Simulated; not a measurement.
## Bi_Mg (+1) in a 72-atom cell of MgF2 (P4_2/mnm)

How does the lattice of MgF2 (P4_2/mnm) respond to Bi_Mg at charge +1, and which states lie at the filling edge? The model is a cell of 72 host atoms with 1 Mg taken out and 1 Bi put in.

Calculated with an electronic-structure code; plane-wave PAW DFT, PBEsol; relaxation and single points of a defect supercell at fixed charge in a uniform background.

## Step 1: Starting point

The cell holds 72 atoms: 23 Mg, 48 F and 1 Bi. Cell: a = 9.279 Å, b = 9.279 Å, c = 9.191 Å, α = 90.0°, β = 90.0°, γ = 90.0°. It derives from MgF2 (space group P4_2/mnm). Nearest the centre at fractional (0.500, 0.500, 0.667): Bi68 at 0.00 Å, F15 at 1.99 Å, F71 at 1.99 Å, F28 at 2.00 Å, F54 at 2.00 Å, F34 at 2.00 Å, F48 at 2.00 Å, Mg62 at 3.06 Å. The cell carries charge +1.

The host's dielectric constants go in as inputs: (2.03, 2.03, 2.06) for the electrons alone, (5.73, 5.73, 4.84) with the ions, from a response run on this crystal (DFPT, PBEsol) at that run's own cell.

The cell's shortest repeat is 9.2 Å.

## Step 2: Geometry, PBEsol

Random displacements of about 0.05 Å break the site symmetry at the start, so that the relaxation can reach a distorted minimum if there is one. Forces are taken at one point at (¼, ¼, ¼). The cell holds 1 electron fewer than the neutral one, with a uniform background that keeps it neutral on the whole.

qp1.relax/input.yaml reads:

```yaml
crystal:
  lattice:
    - [9.27873723, 0.0, 0.0]
    - [0.0, 9.27873723, 0.0]
    - [0.0, 0.0, 9.19092355]
  atoms:
    - { symbol: Mg, position: [0.25, 0.25, 0.16666667] }
    - { symbol: Mg, position: [0.0, 0.0, 0.0] }
    - { symbol: F, position: [0.34826869, 0.34826869, 0.0] }
    - { symbol: F, position: [0.40173131, 0.09826869, 0.16666667] }
    - { symbol: F, position: [0.15173131, 0.15173131, 0.0] }
    - { symbol: F, position: [0.09826869, 0.40173131, 0.16666667] }
    - { symbol: Mg, position: [0.25, 0.25, 0.5] }
    - { symbol: Mg, position: [0.0, 0.0, 0.33333333] }
    - { symbol: F, position: [0.34826869, 0.34826869, 0.33333333] }
    - { symbol: F, position: [0.40173131, 0.09826869, 0.5] }
    - { symbol: F, position: [0.15173131, 0.15173131, 0.33333333] }
    - { symbol: F, position: [0.09826869, 0.40173131, 0.5] }
    - { symbol: Mg, position: [0.25, 0.25, 0.83333333] }
    - { symbol: Mg, position: [0.0, 0.0, 0.66666667] }
    - { symbol: F, position: [0.34826869, 0.34826869, 0.66666667] }
    - { symbol: F, position: [0.40173131, 0.09826869, 0.83333333] }
    - { symbol: F, position: [0.15173131, 0.15173131, 0.66666667] }
    - { symbol: F, position: [0.09826869, 0.40173131, 0.83333333] }
    - { symbol: Mg, position: [0.25, 0.75, 0.16666667] }
    - { symbol: Mg, position: [0.0, 0.5, 0.0] }
    - { symbol: F, position: [0.34826869, 0.84826869, 0.0] }
    - { symbol: F, position: [0.40173131, 0.59826869, 0.16666667] }
    - { symbol: F, position: [0.15173131, 0.65173131, 0.0] }
    - { symbol: F, position: [0.09826869, 0.90173131, 0.16666667] }
    - { symbol: Mg, position: [0.25, 0.75, 0.5] }
    - { symbol: Mg, position: [0.0, 0.5, 0.33333333] }
    - { symbol: F, position: [0.34826869, 0.84826869, 0.33333333] }
    - { symbol: F, position: [0.40173131, 0.59826869, 0.5] }
    - { symbol: F, position: [0.15173131, 0.65173131, 0.33333333] }
    - { symbol: F, position: [0.09826869, 0.90173131, 0.5] }
    - { symbol: Mg, position: [0.25, 0.75, 0.83333333] }
    - { symbol: Mg, position: [0.0, 0.5, 0.66666667] }
    - { symbol: F, position: [0.34826869, 0.84826869, 0.66666667] }
    - { symbol: F, position: [0.40173131, 0.59826869, 0.83333333] }
    - { symbol: F, position: [0.15173131, 0.65173131, 0.66666667] }
    - { symbol: F, position: [0.09826869, 0.90173131, 0.83333333] }
    - { symbol: Mg, position: [0.75, 0.25, 0.16666667] }
    - { symbol: Mg, position: [0.5, 0.0, 0.0] }
    - { symbol: F, position: [0.84826869, 0.34826869, 0.0] }
    - { symbol: F, position: [0.90173131, 0.09826869, 0.16666667] }
    - { symbol: F, position: [0.65173131, 0.15173131, 0.0] }
    - { symbol: F, position: [0.59826869, 0.40173131, 0.16666667] }
    - { symbol: Mg, position: [0.75, 0.25, 0.5] }
    - { symbol: Mg, position: [0.5, 0.0, 0.33333333] }
    - { symbol: F, position: [0.84826869, 0.34826869, 0.33333333] }
    - { symbol: F, position: [0.90173131, 0.09826869, 0.5] }
    - { symbol: F, position: [0.65173131, 0.15173131, 0.33333333] }
    - { symbol: F, position: [0.59826869, 0.40173131, 0.5] }
    - { symbol: Mg, position: [0.75, 0.25, 0.83333333] }
    - { symbol: Mg, position: [0.5, 0.0, 0.66666667] }
    - { symbol: F, position: [0.84826869, 0.34826869, 0.66666667] }
    - { symbol: F, position: [0.90173131, 0.09826869, 0.83333333] }
    - { symbol: F, position: [0.65173131, 0.15173131, 0.66666667] }
    - { symbol: F, position: [0.59826869, 0.40173131, 0.83333333] }
    - { symbol: Mg, position: [0.75, 0.75, 0.16666667] }
    - { symbol: Mg, position: [0.5, 0.5, 0.0] }
    - { symbol: F, position: [0.84826869, 0.84826869, 0.0] }
    - { symbol: F, position: [0.90173131, 0.59826869, 0.16666667] }
    - { symbol: F, position: [0.65173131, 0.65173131, 0.0] }
    - { symbol: F, position: [0.59826869, 0.90173131, 0.16666667] }
    - { symbol: Mg, position: [0.75, 0.75, 0.5] }
    - { symbol: Mg, position: [0.5, 0.5, 0.33333333] }
    - { symbol: F, position: [0.84826869, 0.84826869, 0.33333333] }
    - { symbol: F, position: [0.90173131, 0.59826869, 0.5] }
    - { symbol: F, position: [0.65173131, 0.65173131, 0.33333333] }
    - { symbol: F, position: [0.59826869, 0.90173131, 0.5] }
    - { symbol: Mg, position: [0.75, 0.75, 0.83333333] }
    - { symbol: Bi, position: [0.5, 0.5, 0.66666667] }
    - { symbol: F, position: [0.84826869, 0.84826869, 0.66666667] }
    - { symbol: F, position: [0.90173131, 0.59826869, 0.83333333] }
    - { symbol: F, position: [0.65173131, 0.65173131, 0.66666667] }
    - { symbol: F, position: [0.59826869, 0.90173131, 0.83333333] }
  host:
    repeats: [2, 2, 3]
    atoms:
      - { symbol: Mg, position: [0.5, 0.5, 0.5] }
      - { symbol: Mg, position: [0.0, 0.0, 0.0] }
      - { symbol: F, position: [0.69653738, 0.69653738, 0.0] }
      - { symbol: F, position: [0.80346262, 0.19653738, 0.5] }
      - { symbol: F, position: [0.30346262, 0.30346262, 0.0] }
      - { symbol: F, position: [0.19653738, 0.80346262, 0.5] }
total_charge: 1
basis:
  ecutwfc: 420
  xc_grid: 2
hamiltonian:
  xc: pbesol
  pseudopotentials: { kind: paw, paw: { folder: soft_1 }, xc_functional: pbe }
kpoints:
  mp_grid: { grid: [1, 1, 1], shift: [0.25, 0.25, 0.25] }
scf:
  occupations: { method: fixed }
  max_iter: 60
output:
  forces: true
  charged_corrections:
    epsilon: [2.03, 2.03, 2.06]
    static_epsilon: [5.73, 5.73, 4.84]
    defect_position: [0.5, 0.5, 0.666667]
relax:
  f_tol: 0.02
  max_steps: 80
  random_displacement: { amplitude: 0.05, seed: 5598 }
checkpoint:
  write: "../qp1.relax.run"
  compress: false
  write_wavefunctions: true
  write_every: 100000
```

The run is started by

```bash
dft run input.yaml --threads 4 --pin off --max-ram 7536MiB --backend cpu --events-out ev --progress --plain --runs-dir out
```

Numbers of over 12 decimals in the logs are rounded to 6 here.

The program printed:

```text
[... repeated set-up lines and file paths are left out, and long positions are rounded to six places ...]
Engine: dft, x86_64-unknown-linux-gnu
Pseudopotentials: kind: paw
Pseudopotential: Mg, paw, valence charge 10, recommended cutoff 420 eV (normal), soft_1/Mg.paw
Pseudopotential: F, paw, valence charge 7, recommended cutoff 420 eV (normal), soft_1/F.paw
Pseudopotential: Bi, paw, valence charge 15, recommended cutoff 420 eV (normal), soft_1/Bi.paw
Functional definition: PBEsol
  exchange = pbesol_x
  correlation = pbesol_c
Crystal: 72 atoms, lattice volume = 791.292 Å³
Basis set: ecut = 420 eV, 15483 PW (Γ), exchange–correlation on 128×128×128 points (8 copies of the dense FFT grid, shifted against one another)
Bands: 362, of which v1, the nominal top of the filled ones, is band 290 counted from 1 (289 counted from 0)
Symmetry: 1 space group operations
k-points: 1
Non-local potential: Mg, projectors of the file, l = 0: 3, l = 1: 2, l = 2: 1
Non-local potential: F, projectors of the file, l = 0: 2, l = 1: 2, l = 2: 1
Non-local potential: Bi, projectors of the file, l = 0: 2, l = 1: 2, l = 2: 2, l = 3: 1
PAW form: soft (Blöchl's): semilocal exchange-correlation on the pseudo side does not see the compensation charge
PAW frozen core: Mg, regenerated for the run's functional, and the local potential with it (the file was generated under x = pbe(κ = 0.804, μ = 0.219515), c = pbe(β = 0.066725))
PAW frozen core: F, regenerated for the run's functional, and the local potential with it (the file was generated under x = pbe(κ = 0.804, μ = 0.219515), c = pbe(β = 0.066725))
PAW frozen core: Bi, regenerated for the run's functional, and the local potential with it (the file was generated under x = pbe(κ = 0.804, μ = 0.219515), c = pbe(β = 0.066725))
PAW one-centre angular grid: Mg, 110 points (default); XC on 64 Gauss nodes
PAW one-centre angular grid: F, 110 points (default); XC on 64 Gauss nodes
PAW one-centre angular grid: Bi, 590 points (default); XC on 64 Gauss nodes
Initial density: superposition of atomic densities (chi_scale 0.1, normalization cell, long waves kept (reshape's long-wave potential 0.11 eV rms))
Initial wavefunctions: pseudopotential atomic-orbital guess
Functional: x = pbesol(κ = 0.804, μ = 0.123457), c = pbesol(β = 0.046)
SCF iter   1: F=—  HF=-94786.117470 eV  |F-HF|=—  |Δ(HF+E_count)|=         —  Δρ=1.15e-1  dr2=7.18e1  ethr=3.10e-3  ⟨swp⟩=4.0  Hψ=1127  notcnv=0  defer=69
preconditioner: auto → Resta (q_TF=auto, 2.591 Å⁻¹)  ε∞=3.0  [insulator: Δε(μ)=3.942 eV  Ē_g=18.634 eV  n_scr=250 (ndim 8)  ℏωp=26.1 eV  f_vac=0.003  ε∞_Penn≈3.0]
SCF iter   2: F=—  HF=-94764.062588 eV  |F-HF|=—  |Δ(HF+E_count)|=    2.21e1  Δρ=4.86e-2  dr2=1.65e1  ethr=3.10e-3  ⟨swp⟩=3.0  Hψ=664  notcnv=0  defer=69
SCF iter   3: F=—  HF=-94760.609494 eV  |F-HF|=—  |Δ(HF+E_count)|=    3.45e0  Δρ=1.88e-2  dr2=2.87e0  ethr=2.84e-3  ⟨swp⟩=3.0  Hψ=572  notcnv=0  defer=70
SCF iter   4: F=—  HF=-94759.897021 eV  |F-HF|=—  |Δ(HF+E_count)|=   7.12e-1  Δρ=4.21e-3  dr2=1.74e-1  ethr=4.95e-4  ⟨swp⟩=2.0  Hψ=517  notcnv=0  defer=69
SCF iter   5: F=—  HF=-94759.902711 eV  |F-HF|=—  |Δ(HF+E_count)|=   5.69e-3  Δρ=1.45e-3  dr2=1.14e-2  ethr=3.01e-5  ⟨swp⟩=3.0  Hψ=499  notcnv=0  defer=70
SCF iter   6: F=—  HF=-94759.914100 eV  |F-HF|=—  |Δ(HF+E_count)|=   1.14e-2  Δρ=9.78e-4  dr2=4.30e-3  ethr=1.97e-6  ⟨swp⟩=3.0  Hψ=516  notcnv=0  defer=70
SCF iter   7: F=—  HF=-94759.915178 eV  |F-HF|=—  |Δ(HF+E_count)|=   1.08e-3  Δρ=1.61e-4  dr2=1.15e-4  ethr=7.41e-7  ⟨swp⟩=3.0  Hψ=562  notcnv=0  defer=70
SCF iter   8: F=—  HF=-94759.915397 eV  |F-HF|=—  |Δ(HF+E_count)|=   2.19e-4  Δρ=5.48e-5  dr2=1.36e-5  ethr=1.98e-8  ⟨swp⟩=2.0  Hψ=570  notcnv=0  defer=70
SCF iter   9: F=-94759.915397 eV  HF=-94759.915397 eV  |F-HF|=4.22e-7  |Δ(HF+E_count)|=   5.64e-7  Δρ=1.68e-5  dr2=1.45e-6  ethr=1.72e-9  ⟨swp⟩=4.0  Hψ=1144  notcnv=0
SCF 1 converged in 9 iterations: F = -94759.915397 eV  dr2 = 1.45e-6
  greatest PAW one-centre occupation: 1.000 electrons in one spin orbital (limit 2), on the Mg atom at site 37 (counted from 0), in its partial waves of l = 0
relax step   1: F+E_penalty+E_count = -94759.91539732 eV  Δ(F+E_penalty+E_count) = +0.000e0 eV  max|allowed force component| = 4.935e0 eV/Å  Δτ_max = 0.0000 Å  (9 SCF iters, dr2 threshold 1.00e-5 eV, accepted)
[... the SCF cycles and remarks between the steps are left out from here to the last step ...]
relax step   2: F+E_penalty+E_count = -94763.46261142 eV  Δ(F+E_penalty+E_count) = -3.547e0 eV  max|allowed force component| = 9.148e-1 eV/Å  Δτ_max = 0.1952 Å  (6 SCF iters, dr2 threshold 1.00e-4 eV, accepted)
relax step   3: F+E_penalty+E_count = -94763.98037066 eV  Δ(F+E_penalty+E_count) = -5.178e-1 eV  max|allowed force component| = 2.532e-1 eV/Å  Δτ_max = 0.2000 Å  (7 SCF iters, dr2 threshold 5.23e-5 eV, accepted)
relax step   4: F+E_penalty+E_count = -94764.00300567 eV  Δ(F+E_penalty+E_count) = -2.264e-2 eV  max|allowed force component| = 5.374e-2 eV/Å  Δτ_max = 0.0411 Å  (6 SCF iters, dr2 threshold 4.01e-6 eV, accepted)
relax step   5: F+E_penalty+E_count = -94764.01469143 eV  Δ(F+E_penalty+E_count) = -1.169e-2 eV  max|allowed force component| = 2.000e-2 eV/Å  Δτ_max = 0.1110 Å  (8 SCF iters, accepted)
SCF iter   1: F=—  HF=-94764.014192 eV  |F-HF|=—  |Δ(HF+E_count)|=         —  Δρ=8.18e-4  dr2=3.46e-3  ethr=7.22e-6  ⟨swp⟩=5.0  Hψ=747  notcnv=0  defer=70
SCF iter   2: F=—  HF=-94764.013357 eV  |F-HF|=—  |Δ(HF+E_count)|=   8.35e-4  Δρ=3.72e-4  dr2=5.17e-4  ethr=5.97e-7  ⟨swp⟩=2.0  Hψ=593  notcnv=0  defer=70
SCF iter   3: F=—  HF=-94764.013301 eV  |F-HF|=—  |Δ(HF+E_count)|=   5.55e-5  Δρ=9.14e-5  dr2=3.42e-5  ethr=8.92e-8  ⟨swp⟩=2.0  Hψ=561  notcnv=0  defer=68
SCF iter   4: F=—  HF=-94764.015155 eV  |F-HF|=—  |Δ(HF+E_count)|=   1.85e-3  Δρ=5.05e-5  dr2=1.18e-5  ethr=5.89e-9  ⟨swp⟩=2.0  Hψ=561  notcnv=0  defer=68
SCF iter   5: F=—  HF=-94764.015152 eV  |F-HF|=—  |Δ(HF+E_count)|=   2.54e-6  Δρ=8.78e-6  dr2=4.03e-7  ethr=2.03e-9  ⟨swp⟩=2.0  Hψ=492  notcnv=0  defer=68
SCF iter   6: F=-94764.015152 eV  HF=-94764.015152 eV  |F-HF|=6.74e-8  |Δ(HF+E_count)|=   1.80e-7  Δρ=4.42e-6  dr2=9.13e-8  ethr=1.72e-11  ⟨swp⟩=4.0  Hψ=1151  notcnv=0
SCF 6 converged in 6 iterations: F = -94764.015152 eV  dr2 = 9.13e-8
relax step   6: F+E_penalty+E_count = -94764.01515235 eV  Δ(F+E_penalty+E_count) = -4.609e-4 eV  max|allowed force component| = 3.044e-3 eV/Å  Δτ_max = 0.0127 Å  (6 SCF iters, accepted)
NSCF: frozen V_eff on 1 k-points
the band table was solved once a step of the walk had ended and its energy, with any forces and stress, was formed, with the checks that follow a solve (1489 applications of the Hamiltonian). They found nothing against the state; [...]
SCF converged after 6 iterations
Free energy (F): -94764.015152 eV
Harris-Foulkes:  -94764.015152 eV  (|F-HF|=6.74e-8)
Internal energy: -94764.015152 eV  (E = F + TS)
E sigma→0 (E₀):  -94764.015152 eV
Fermi energy:    3.106214 eV
--- Per-component energies (eV) ---
  E_band       = -9511.720964
  E_kinetic    = 11425.958198
  E_local      = -65584.552588  (includes V_loc(G=0)·N_el)
  E_nonlocal   = 9104.312996
  E_hartree    = 22976.691991
  E_xc         = -4428.822126
  E_vxc        = -5656.574534  (∫ρ·V_xc dr)
  E_paw        = -26687.690384  (= ΣΔE_a)
  E_vpaw       = -4754.290719  (= ΣTr[D̂ρ^β])
  E_aug_tail   = 0.029392  (compensation charges beyond the density's cutoff)
  E_ewald      = -41573.423507
  E_core_change = 3.480875  (= ΣΔE_core)
  E_smearing   = -0.000000  (= −TS)
  E_closure    = 0.000000  (closes the sum)
  E_deformation_potential = 13.175650  (in the stress; not in F)
  Σ components = -94764.015152   (vs F -94764.015152, Δ=0.00e0)
--- Forces (eV/Å), atoms counted from 1 ---
  atom   1  Mg     0.00006762     0.00038840     0.00000302
  atom   2  Mg    -0.00055920     0.00060795    -0.00079873
  [... 12 atoms left out ...]
  atom  15  F     -0.00044968    -0.00173521     0.00004081
  [... 12 atoms left out ...]
  atom  28  F     -0.00190020     0.00194654    -0.00100351
  [... 5 atoms left out ...]
  atom  34  F     -0.00177646     0.00185486     0.00085616
  atom  35  F      0.00066927     0.00001675    -0.00005446
  [... 12 atoms left out ...]
  atom  48  F      0.00016349    -0.00017604    -0.00174542
  [... 5 atoms left out ...]
  atom  54  F      0.00033754    -0.00035283     0.00174720
  [... 1 atom left out ...]
  atom  56  Mg     0.00097646    -0.00103247    -0.00304429
  [... 5 atoms left out ...]
  atom  62  Mg     0.00109547    -0.00113507     0.00284238
  [... 5 atoms left out ...]
  atom  68  Bi    -0.00121276     0.00120758    -0.00002704
  [... 2 atoms left out ...]
  atom  71  F      0.00162974     0.00038707     0.00008273
  [... 1 atom left out ...]
  max |Σ_I F_I| component: 4.20e-5 eV/Å
--- Charged-cell corrections in eV (Makov–Payne, q = +1.000 e, ε = [5.730, 5.730, 4.840]) ---
  F (periodic)     = -94764.015152  (uncorrected; the corrections below are reported, never added to it)
  E_corr1          = +0.406973  (monopole, q²α_M/2ε̄L, of the cell on which ε is isotropic)
  F Makov-Payne    = -94763.608180  (F + E_corr1; no measured alignment; for a localised charge, not one spread in a band: unchecked)
  no potential alignment in this run, which stands beside a crystal: run the host's input off dft write-host-input, and read the two finished runs by dft place-levels (neither reads a slab, a wire or a sheet, whose cell leaves a vacuum)
--- Band table (eV) ---
  k-point 0: bands = ["-67.9025", "-67.8996", "-67.8970", "-67.8963", [... 354 left out ...] "18.1986", "18.2082", "18.2493", "18.2967"]
--- Relaxed structure (6 steps of the walk, 6 accepted, 0 SCFs on fresh bases) ---
  F+E_penalty+E_count = -94764.01515235 eV   max|allowed force component| = 3.044e-3 eV/Å
  atoms:
    - { symbol: Mg, position: [0.252617, 0.250028, 0.166330] }
    - { symbol: Mg, position: [-0.000472, 0.000843, 0.002266] }
    [... 12 atoms left out ...]
    - { symbol: F, position: [0.342184, 0.327756, 0.666323] }
    [... 12 atoms left out ...]
    - { symbol: F, position: [0.390072, 0.610319, 0.459996] }
    [... 5 atoms left out ...]
    - { symbol: F, position: [0.390007, 0.610258, 0.872671] }
    - { symbol: F, position: [0.168281, 0.642375, 0.666326] }
    [... 12 atoms left out ...]
    - { symbol: F, position: [0.598770, 0.401619, 0.491370] }
    [... 5 atoms left out ...]
    - { symbol: F, position: [0.598755, 0.401605, 0.841293] }
    [... 1 atom left out ...]
    - { symbol: Mg, position: [0.503305, 0.497054, 0.011110] }
    [... 5 atoms left out ...]
    - { symbol: Mg, position: [0.503312, 0.497062, 0.321555] }
    [... 5 atoms left out ...]
    - { symbol: Bi, position: [0.478391, 0.521992, 0.666333] }
    [... 2 atoms left out ...]
    - { symbol: F, position: [0.672624, 0.658201, 0.666326] }
    [... 1 atom left out ...]
```

Wall time 43 s (4 threads of Intel Xeon Platinum 8375C at 2.90GHz (Ice Lake), shared host); peak memory 1.9 GiB; 2.6 min of CPU time.

The steps of the relaxation:

```
step  energy less that of the first step (eV)  largest force component (eV/Å)
   1                                   0.0000                          4.9351
   2                                  -3.5472                          0.9148
   3                                  -4.0650                          0.2532
   4                                  -4.0876                          0.0537
   5                                  -4.0993                          0.0200
   6                                  -4.0998                          0.0030
```

The atoms that moved most (Å, from the sites as typed, ahead of the random displacement, the mean shift of all atoms taken out):

```
atom      dx      dy      dz  length
 F34  -0.111   0.110   0.365   0.397
 F28  -0.110   0.111  -0.365   0.397
Bi68  -0.203   0.203   0.000   0.287
 F71   0.192   0.059   0.000   0.200
 F15  -0.059  -0.191   0.000   0.200
 F33   0.088  -0.152   0.000   0.175
 F35   0.151  -0.088   0.000   0.175
Mg31  -0.089   0.089   0.058   0.138
```

The largest force component ends at 0.0030 eV/Å, within the tolerance of 0.02 eV/Å. The energy fell by 4.10 eV, counted from the randomly displaced start.

Neighbours of Bi68 at the end:

```
atom  distance (Å)
 F71         2.201
 F15         2.201
 F28         2.223
 F34         2.223
 F54         2.254
 F48         2.254
 F33         3.086
 F35         3.087
```

(Part 1 of 2 ends here.)

[Logs are printed without paths, hosts, clocks, repeated set-up lines and the standing remarks that a program may print on its own settings, such as how far it seeks lower states.]

[Hosts, paths, dates, database ids (printed as entryN), source tags and the programs' standing remarks are cut or masked in the printed files.]

[A defect's name tells the site on which it was built; relaxed atoms can leave that site.]

[For some hosts the program warned that the k-mesh of the response run may be too coarse for force constants and the static dielectric constant; such warnings are not shown here.]
